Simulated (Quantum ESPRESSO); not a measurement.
## Te2Mo (P6_3/mmc): phonons by level of theory

How much do the vibrations of Te2Mo (P6_3/mmc) move from one level of theory to another?

Program: Quantum ESPRESSO 7.5. Level of theory: DFT LDA, scalar-relativistic, plane waves, GBRV ultrasoft pseudopotentials. Results are calculated unless marked as measured.

**What experiment says.**

“MBE growth of 2H-MoTe2 and 1T'-MoTe2 on 3D substrates” (2017, arxiv:1705.00651) quotes from earlier work for MoTe2, 2H (bulk crystal, literature): lattice constant a 3.52085 Å [literature value quoted for comparison]; lattice constant c 13.9664 Å [literature value quoted for comparison].

“Surface transport and band gap structure of exfoliated 2H-MoTe2 crystals” (2014, arxiv:1407.1219) reports for MoTe2, 2H (alpha), by optical transmission spectroscopy (exfoliated flakes 32 nm to 20 um thick, from chemical vapour transport crystal, 300 K): band gap (indirect optical gap from extrapolated square root of absorption …) 0.88 ± 0.05 eV [Extrapolated absorption onset; value is gap plus or minus an unresolved phonon energy …].

## 1. Starting point

The structure is hexagonal, space group P6_3/mmc (No. 194). Conventional cell: a = 3.518 Å, b = 3.518 Å, c = 13.974 Å, α = 90.00°, β = 90.00°, γ = 120.00°. Nearest to Te lie 3 Mo at 2.72 Å. Nearest to Mo lie 6 Te at 2.72 Å. Farther neighbours and most contacts between anions are not listed.

Structure file:

```cif
data_structure
_symmetry_space_group_name_H-M 'P 1'
_symmetry_Int_Tables_number 1
_cell_length_a 3.5182
_cell_length_b 3.5182
_cell_length_c 13.9736
_cell_angle_alpha 90.000
_cell_angle_beta 90.000
_cell_angle_gamma 120.000
_cell_volume 149.79
loop_
_atom_site_label
_atom_site_type_symbol
_atom_site_fract_x
_atom_site_fract_y
_atom_site_fract_z
_atom_site_occupancy
Te1 Te 0.33333 0.66667 0.62100 1
Te2 Te 0.66667 0.33333 0.12100 1
Te3 Te 0.33333 0.66667 0.87900 1
Te4 Te 0.66667 0.33333 0.37900 1
Mo5 Mo 0.33333 0.66667 0.25000 1
Mo6 Mo 0.66667 0.33333 0.75000 1
```

## 2. A first look

A cheap run with smearing and empty bands tells whether the crystal has a gap, which decides between fixed occupations and smearing later on.

Contents of probe.in:

```
&CONTROL
  calculation = 'scf'
  prefix      = 'x'
  outdir      = './tmp'
  pseudo_dir  = './pseudo'
  tprnfor     = .true.
  tstress     = .true.
  verbosity   = 'high'
/
&SYSTEM
  ibrav       = 4
  celldm(1)   = 6.64843445
  celldm(3)   = 3.97180376
  nat         = 6
  ntyp        = 2
  ecutwfc     = 40.0
  ecutrho     = 240.0
  occupations = 'smearing'
  smearing    = 'gaussian'
  degauss     = 0.01
/
&ELECTRONS
  conv_thr         = 1.0d-07
  mixing_beta      = 0.7
  electron_maxstep = 100
/
ATOMIC_SPECIES
 Te    127.6000  Te.upf
 Mo     95.9500  Mo.upf
ATOMIC_POSITIONS crystal
 Te     0.333333330   0.666666670   0.621000000
 Te     0.666666670   0.333333330   0.121000000
 Te     0.333333330   0.666666670   0.879000000
 Te     0.666666670   0.333333330   0.379000000
 Mo     0.333333330   0.666666670   0.250000000
 Mo     0.666666670   0.333333330   0.750000000
K_POINTS automatic
 6 6 2 0 0 0
```

Command:

```
> OMP_NUM_THREADS=1 mpirun -n 4 pw.x -nk 4 -in probe.in > probe.out
```

What it wrote:

```text
[banners, grids, parts of the stress and lines that vanish by symmetry left out]
Program PWSCF v.7.5
     bravais-lattice index     =            4
     lattice parameter (alat)  =       6.6484  a.u.
[...]
kinetic-energy cutoff     =      40.0000  Ry
     charge density cutoff     =     240.0000  Ry
     scf convergence threshold =      1.0E-07
[...]
Exchange-correlation= SLA  PZ   NOGX NOGC
                           (   1   1   0   0   0   0   0)
[...]
24 Sym. Ops., with inversion, found (12 have fractional translation)
[...]
(     0          1          0      )
                  (     0          0          1      )
[...]
(  0.0000000  1.0000000  0.0000000 )
                  (  0.0000000  0.0000000  1.0000000 )
[...]
(     0         -1          0      )       (  0.0000000 )
[...]
number of k points=    14  Gaussian smearing, width (Ry)=  0.0100
[...]
End of self-consistent calculation
[...]
the Fermi energy is    10.1581 ev
!    total energy              =    -385.26920959 Ry
[...]
convergence has been achieved in  13 iterations
[...]
atom    1 type  1   force =     0.00000000    0.00000000    0.00521133
     atom    2 type  1   force =     0.00000000    0.00000000    0.00521133
     atom    3 type  1   force =     0.00000000    0.00000000   -0.00521133
     atom    4 type  1   force =    -0.00000000   -0.00000000   -0.00521133
     atom    5 type  2   force =     0.00000000    0.00000000   -0.00000000
     atom    6 type  2   force =     0.00000000    0.00000000    0.00000000
[...]
Total force =     0.010423     Total SCF correction =     0.000530
[...]
total   stress  (Ry/bohr**3)                   (kbar)     P=      -20.44
[...]
XML data file, charge density, pseudopotentials, collected wavefunctions

   JOB DONE.
```

Run time: 15 s. Hardware: 4 MPI ranks of Arm Neoverse V2, shared host.

Numbers from this step:

```yaml
volume_per_atom: 24.96 Å³
pressure: -2.044 GPa
gap_on_the_k_mesh: 0.7397 eV
```

A gap of 0.74 eV opens on this mesh, so the crystal is taken as an insulator; the start stands at -2.0 GPa.

## 3. Relaxation

The relaxation runs at a cutoff a fifth above that of the response, since stress converges more slowly with the basis than frequencies do. Forces and stress are brought to rest with tight thresholds.

Contents of relax.in:

```
&CONTROL
  calculation   = 'vc-relax'
  prefix        = 'x'
  outdir        = './tmp'
  pseudo_dir    = './pseudo'
  tprnfor       = .true.
  tstress       = .true.
  forc_conv_thr = 2.0d-05
  etot_conv_thr = 1.0d-07
  nstep         = 40
/
&SYSTEM
  ibrav       = 4
  celldm(1)   = 6.64843445
  celldm(3)   = 3.97180376
  nat         = 6
  ntyp        = 2
  ecutwfc     = 48
  ecutrho     = 288.0
  occupations = 'fixed'
  nbnd        = 28
/
&ELECTRONS
  conv_thr         = 1.0d-11
  mixing_beta      = 0.7
  electron_maxstep = 100
/
&IONS
/
&CELL
  press_conv_thr = 0.2
/
ATOMIC_SPECIES
 Te    127.6000  Te.upf
 Mo     95.9500  Mo.upf
ATOMIC_POSITIONS crystal
 Te     0.333333330   0.666666670   0.621000000
 Te     0.666666670   0.333333330   0.121000000
 Te     0.333333330   0.666666670   0.879000000
 Te     0.666666670   0.333333330   0.379000000
 Mo     0.333333330   0.666666670   0.250000000
 Mo     0.666666670   0.333333330   0.750000000
K_POINTS automatic
 6 6 2 0 0 0
```

Command:

```
> OMP_NUM_THREADS=1 mpirun -n 4 pw.x -nk 4 -in relax.in > relax.out
```

What it wrote:

```text
[banners, grids, parts of the stress and lines that vanish by symmetry left out]
[banner, memory and clock lines left out]
Program PWSCF v.7.5

[...]
kinetic-energy cutoff     =      48.0000  Ry
     charge density cutoff     =     288.0000  Ry
     scf convergence threshold =      1.0E-11
[...]
energy convergence thresh.=      1.0E-07
     force convergence thresh. =      2.0E-05
     press convergence thresh. =      2.0E-01
     Exchange-correlation= SLA  PZ   NOGX NOGC
                           (   1   1   0   0   0   0   0)
[...]
24 Sym. Ops., with inversion, found (12 have fractional translation)
[...]
number of k points=    14
[...]
End of self-consistent calculation
[...]
highest occupied, lowest unoccupied level (ev):     9.8084   10.5482
!    total energy              =    -385.27073084 Ry
[...]
convergence has been achieved in  20 iterations
[...]
atom    1 type  1   force =     0.00000000    0.00000000    0.00523250
     atom    2 type  1   force =     0.00000000    0.00000000    0.00523250
     atom    3 type  1   force =     0.00000000    0.00000000   -0.00523250
     atom    4 type  1   force =    -0.00000000   -0.00000000   -0.00523250
     atom    5 type  2   force =     0.00000000   -0.00000000   -0.00000000
     atom    6 type  2   force =    -0.00000000    0.00000000   -0.00000000
     Total force =     0.010465     Total SCF correction =     0.000003
[...]
total   stress  (Ry/bohr**3)                   (kbar)     P=      -20.58
[...]
number of bfgs steps    =   0
[...]
CELL_PARAMETERS (alat=  6.64843445)
[...]
ATOMIC_POSITIONS (crystal)
Te               0.3333333300        0.6666666700        0.6211981536
Te               0.6666666700        0.3333333300        0.1211981536
Te               0.3333333300        0.6666666700        0.8788018464
Te               0.6666666700        0.3333333300        0.3788018464
[...]
New effective cutoffs (rho, wfc):  289.98   48.34
[...]
End of self-consistent calculation
[...]
highest occupied, lowest unoccupied level (ev):     9.9756   10.7165
!    total energy              =    -385.27177571 Ry
[...]
convergence has been achieved in  15 iterations
[...]
atom    1 type  1   force =    -0.00000000   -0.00000000   -0.00208443
     atom    2 type  1   force =     0.00000000    0.00000000   -0.00208443
     atom    3 type  1   force =    -0.00000000   -0.00000000    0.00208443
     atom    4 type  1   force =     0.00000000    0.00000000    0.00208443
     atom    5 type  2   force =     0.00000000   -0.00000000    0.00000000
     atom    6 type  2   force =    -0.00000000    0.00000000    0.00000000
     Total force =     0.004169     Total SCF correction =     0.000002
[...]
total   stress  (Ry/bohr**3)                   (kbar)     P=       -7.88
[...]
number of bfgs steps    =   1
[...]
CELL_PARAMETERS (alat=  6.64843445)
[...]
ATOMIC_POSITIONS (crystal)
[...]
New effective cutoffs (rho, wfc):  291.62   48.61
[...]
End of self-consistent calculation
[...]
highest occupied, lowest unoccupied level (ev):    10.0793   10.8237
!    total energy              =    -385.27206157 Ry
[...]
convergence has been achieved in  11 iterations
[...]
atom    1 type  1   force =    -0.00000000    0.00000000   -0.00487677
     atom    2 type  1   force =    -0.00000000   -0.00000000   -0.00487677
[...]
highest occupied, lowest unoccupied level (ev):    10.3980   11.0652
!    total energy              =    -385.27262472 Ry
[...]
convergence has been achieved in  11 iterations
[...]
Total force =     0.000971     Total SCF correction =     0.000002
[...]
total   stress  (Ry/bohr**3)                   (kbar)     P=       -0.53
[...]
number of bfgs steps    =  10
[...]
highest occupied, lowest unoccupied level (ev):    10.3979   11.0657
!    total energy              =    -385.27262515 Ry
[...]
convergence has been achieved in   8 iterations
[...]
Total force =     0.000309     Total SCF correction =     0.000000
[...]
total   stress  (Ry/bohr**3)                   (kbar)     P=       -0.17
[...]
number of bfgs steps    =  11
[...]
New effective cutoffs (rho, wfc):  297.28   49.66
[...]
highest occupied, lowest unoccupied level (ev):    10.3959   11.0650
!    total energy              =    -385.27262696 Ry
[...]
convergence has been achieved in   8 iterations
[...]
Total force =     0.000002     Total SCF correction =     0.000001
[...]
total   stress  (Ry/bohr**3)                   (kbar)     P=       -0.01
[...]
number of bfgs steps    =  12
[...]
small trust_radius: resetting bfgs history
[...]
CELL_PARAMETERS (alat=  6.64843445)
[...]
ATOMIC_POSITIONS (crystal)
[...]
New effective cutoffs (rho, wfc):  297.28   49.66
[...]
End of self-consistent calculation
[...]
highest occupied, lowest unoccupied level (ev):    10.3960   11.0650
!    total energy              =    -385.27262696 Ry
[...]
convergence has been achieved in   4 iterations
[...]
atom    5 type  2   force =    -0.00000000   -0.00000000   -0.00000000
     atom    6 type  2   force =     0.00000000    0.00000000    0.00000000
     Total force =     0.000002     Total SCF correction =     0.000000
[...]
total   stress  (Ry/bohr**3)                   (kbar)     P=       -0.00
[...]
bfgs converged in  14 scf cycles and  13 bfgs steps
[...]
End of BFGS Geometry Optimization
     Final enthalpy           =    -385.2726269634 Ry
     File ./tmp/x.bfgs deleted, as requested
[...]
CELL_PARAMETERS (alat=  6.64843445)
[...]
ATOMIC_POSITIONS (crystal)
[...]
Mo               0.3333333300        0.6666666700        0.2500000000
Mo               0.6666666700        0.3333333300        0.7500000000
[...]
Final scf calculation at the relaxed structure.
[...]
kinetic-energy cutoff     =      48.0000  Ry
     charge density cutoff     =     288.0000  Ry
     scf convergence threshold =      1.0E-13
[...]
press convergence thresh. =      2.0E-01
     Exchange-correlation= SLA  PZ   NOGX NOGC
                           (   1   1   0   0   0   0   0)
[...]
24 Sym. Ops., with inversion, found (12 have fractional translation)
[...]
number of k points=    14
[...]
c_bands:  1 eigenvalues not converged
     c_bands:  2 eigenvalues not converged
[...]
End of self-consistent calculation
[...]
highest occupied, lowest unoccupied level (ev):    10.3960   11.0651
!    total energy              =    -385.27242760 Ry
[...]
convergence has been achieved in  21 iterations
[...]
atom    1 type  1   force =    -0.00000000    0.00000000   -0.00000330
     atom    2 type  1   force =    -0.00000000   -0.00000000   -0.00000330
     atom    3 type  1   force =     0.00000000    0.00000000    0.00000330
     atom    4 type  1   force =     0.00000000   -0.00000000    0.00000330
     atom    5 type  2   force =     0.00000000    0.00000000    0.00000000
     atom    6 type  2   force =     0.00000000   -0.00000000   -0.00000000
     Total force =     0.000007     Total SCF correction =     0.000001
[...]
total   stress  (Ry/bohr**3)                   (kbar)     P=       -0.12
[...]
XML data file, charge density, pseudopotentials, collected wavefunctions
```

Run time: 4.1 min. Hardware: 4 MPI ranks.

Step by step:

| step | energy less that of the first step (eV) | largest force (eV/Å) | pressure (GPa) | volume (Å³) |
| --- | --- | --- | --- | --- |
| 1 | 0.0000 | 0.1345 | -2.06 | 149.79 |
| 2 | -0.0142 | 0.0536 | -0.79 | 148.22 |
| 3 | -0.0181 | 0.1254 | -0.11 | 147.16 |
| 4 | -0.0202 | 0.1197 | 0.12 | 146.50 |
| 5 | -0.0219 | 0.0645 | 0.15 | 145.86 |
| 6 | -0.0225 | 0.0271 | 0.03 | 145.72 |
| 7 | -0.0235 | 0.0132 | -0.13 | 145.53 |
| 8 | -0.0242 | 0.0291 | -0.19 | 145.36 |
| 9 | -0.0250 | 0.0362 | -0.20 | 145.10 |
| 10 | -0.0256 | 0.0304 | -0.14 | 144.72 |
| 11 | -0.0258 | 0.0125 | -0.05 | 144.51 |
| 12 | -0.0258 | 0.0040 | -0.02 | 144.51 |
| 13 | -0.0258 | 0.0000 | 0.00 | 144.53 |
| 14 | -0.0258 | 0.0000 | 0.00 | 144.53 |
| 15 | -0.0231 | 0.0001 | -0.01 | 144.53 |

| conventional cell, symmetrised | before | after | change |
| --- | --- | --- | --- |
| a (Å) | 3.518 | 3.487 | -0.9 % |
| b (Å) | 3.518 | 3.487 | -0.9 % |
| c (Å) | 13.974 | 13.728 | -1.8 % |
| volume (Å³/atom) | 24.96 | 24.09 | -3.5 % |

The atoms that moved most (Å, as changes of fractional coordinates times the final cell):

| atom | dx | dy | dz | length |
| --- | --- | --- | --- | --- |
| Te1 | 0.000 | 0.000 | -0.031 | 0.031 |
| Te2 | 0.000 | 0.000 | -0.031 | 0.031 |
| Te3 | 0.000 | 0.000 | 0.031 | 0.031 |
| Te4 | 0.000 | 0.000 | 0.031 | 0.031 |

The relaxed structure:

```
CELL_PARAMETERS angstrom
3.48660 0.00000 0.00000
-1.74330 3.01949 0.00000
0.00000 0.00000 13.72805
ATOMIC_POSITIONS crystal
Te 0.33333 0.66667 0.61872
Te 0.66667 0.33333 0.11872
Te 0.33333 0.66667 0.88128
Te 0.66667 0.33333 0.38128
Mo 0.33333 0.66667 0.25000
Mo 0.66667 0.33333 0.75000
```

The last row of the table of steps is pw.x's closing run on a basis chosen anew for the final cell, so its energy can jump.

Numbers from this step:

```
volume per atom   : 24.09 Å³
pressure          : -0.01233 GPa
gap on the k-mesh : 0.6691 eV
```

The volume changes by -3.5 % from the cell with which this run began.

## 4. Self-consistent run for the response

Perturbation theory inherits every error of the wavefunctions, so the threshold is set near the limit of the arithmetic. With a gap, occupations are fixed, which also allows the response to an electric field.

Contents of scf.in:

```
&CONTROL
  calculation = 'scf'
  prefix      = 'x'
  outdir      = './tmp'
  pseudo_dir  = './pseudo'
  tprnfor     = .true.
  tstress     = .true.
/
&SYSTEM
  ibrav       = 4
  celldm(1)   = 6.58872335
  celldm(3)   = 3.93737132
  nat         = 6
  ntyp        = 2
  ecutwfc     = 40.0
  ecutrho     = 240.0
  occupations = 'fixed'
  nbnd        = 28
/
&ELECTRONS
  conv_thr         = 1.0d-12
  mixing_beta      = 0.7
  electron_maxstep = 100
/
ATOMIC_SPECIES
 Te    127.6000  Te.upf
 Mo     95.9500  Mo.upf
ATOMIC_POSITIONS crystal
 Te     0.333333333   0.666666667   0.618721950
 Te     0.666666667   0.333333333   0.118721950
 Te     0.333333333   0.666666667   0.881278050
 Te     0.666666667   0.333333333   0.381278050
 Mo     0.333333333   0.666666667   0.250000000
 Mo     0.666666667   0.333333333   0.750000000
K_POINTS automatic
 6 6 2 0 0 0
```

Command:

```
> OMP_NUM_THREADS=1 mpirun -n 4 pw.x -nk 4 -in scf.in > scf.out
```

What it wrote:

```text
[banners, grids, parts of the stress and lines that vanish by symmetry left out]
[banner, memory and clock lines left out]
Program PWSCF v.7.5

[...]
kinetic-energy cutoff     =      40.0000  Ry
     charge density cutoff     =     240.0000  Ry
     scf convergence threshold =      1.0E-12
[...]
Exchange-correlation= SLA  PZ   NOGX NOGC
                           (   1   1   0   0   0   0   0)
[...]
24 Sym. Ops., with inversion, found (12 have fractional translation)
[...]
number of k points=    14
[...]
End of self-consistent calculation
[...]
highest occupied, lowest unoccupied level (ev):    10.3961   11.0652
!    total energy              =    -385.27089887 Ry
[...]
convergence has been achieved in  32 iterations
[...]
atom    1 type  1   force =     0.00000000    0.00000000    0.00003293
     atom    2 type  1   force =    -0.00000000   -0.00000000    0.00003293
     atom    3 type  1   force =     0.00000000    0.00000000   -0.00003293
     atom    4 type  1   force =    -0.00000000   -0.00000000   -0.00003293
     atom    5 type  2   force =     0.00000000    0.00000000    0.00000000
     atom    6 type  2   force =    -0.00000000   -0.00000000    0.00000000
     Total force =     0.000066     Total SCF correction =     0.000001
[...]
total   stress  (Ry/bohr**3)                   (kbar)     P=        0.49
[...]
XML data file, charge density, pseudopotentials, collected wavefunctions
```

Run time: 29 s. Hardware: 4 MPI ranks; 1.9 min of CPU time.

Numbers from this step:

```
pressure : 0.04900 GPa
```

The cell stands at 0.049 GPa, close enough for phonons.

[end of part 1 of 5]

[Host names and launcher messages were left out of these logs when they were recorded.]

[Logs are printed without paths, hosts, clocks, repeated set-up lines and the standing remarks that a program may print on its own settings, such as how far it seeks lower states.]

[Hosts, paths, dates, database ids (printed as entryN), source tags and the programs' standing remarks are cut or masked in the printed files.]
